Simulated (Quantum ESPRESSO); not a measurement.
## CrTe4Au with and without spin polarisation: start 1: ferro +

Quantum ESPRESSO 7.5; PBE; plane waves with GBRV 1.5 PBE potentials, no spin-orbit coupling.

The signs are those of the starting moments on the seeded atoms, the atoms that are given a moment.

Contents of pw.in:

```
&CONTROL
  calculation = 'scf'
  prefix = 'pwscf'
  outdir = './tmp'
  pseudo_dir = './pseudo'
  disk_io = 'nowf'
/
&SYSTEM
  ibrav = 0
  nat = 6
  ntyp = 3
  ecutwfc = 40
  ecutrho = 280
  nbnd = 36
  occupations = 'smearing'
  smearing = 'fd'
  degauss = 0.00999582
  nspin = 2
  starting_magnetization(1) = 0.2143
  starting_magnetization(2) = 0
  starting_magnetization(3) = 0
/
&ELECTRONS
  conv_thr = 1.2d-08
  electron_maxstep = 150
  mixing_beta = 0.3
/
ATOMIC_SPECIES
Cr     51.9961 cr_pbe_v1.5.uspp.F.UPF
Te    127.6000 te_pbe_v1.uspp.F.UPF
Au    196.9666 au_pbe_v1.uspp.F.UPF
CELL_PARAMETERS angstrom
   5.6078991734    0.0000000000    0.0000000000
   0.0000000000    4.0416428100    0.0000000000
  -0.1448778543    0.0000000000    7.5716833563
ATOMIC_POSITIONS crystal
Cr      0.0000000000    0.5000000000    0.5000000000
Te      0.7851446900    0.5000000000    0.1699953700
Te      0.7026852700    0.0000000000    0.6160597400
Te      0.2148553100    0.5000000000    0.8300046300
Te      0.2973147300    0.0000000000    0.3839402600
Au      0.0000000000    0.0000000000    0.0000000000
K_POINTS automatic
4 4 2 0 0 0
```

The run is started by

```console
$ OMP_NUM_THREADS=1 mpirun -n 2 pw.x -nk 2 -in pw.in > pw.out
```

Q: Predict the spin moment in the atom's sphere.

The site moments add up to 2.74 μB, near the cell's 2.90 μB; the rest lies between the atoms. Symmetry leaves 4 kinds of site among the 6 atoms, and equivalent atoms carry values of equal size.

Spin moment in the atom's sphere by atom:

```
atom  spin moment in the atom's sphere (μB)
 Cr1                                   2.95
 Te2                                  -0.04
 Te3                                  -0.07
 Te4                                  -0.04
 Te5                                  -0.07
 Au6                                   0.01
```

Numbers from this step:

```yaml
magnetization: 2.903 μB
absolute_magnetization: 3.7 μB
final_state: ferromagnetic
```

The run (Quantum ESPRESSO's pw.x, SCF, PBE, spin-polarised, CrTe4Au, 6 atoms, k-mesh 4×4×2, cutoff 544.2 eV) took 4.2 min on 2 MPI ranks of Arm Neoverse N1, shared host.

[Logs and program files are shortened in this print: banners, set-up blocks, solver, clock and traceback lines can be left out without a mark of their own.]

[Logs are printed without paths, hosts, clocks, repeated set-up lines and the standing remarks that a program may print on its own settings, such as how far it seeks lower states.]

[Hosts, paths, dates, database ids (printed as entryN), source tags and the programs' standing remarks are cut or masked in the printed files.]

[Where a cell is said to come from a database of computed structures, the database is the Materials Project.]
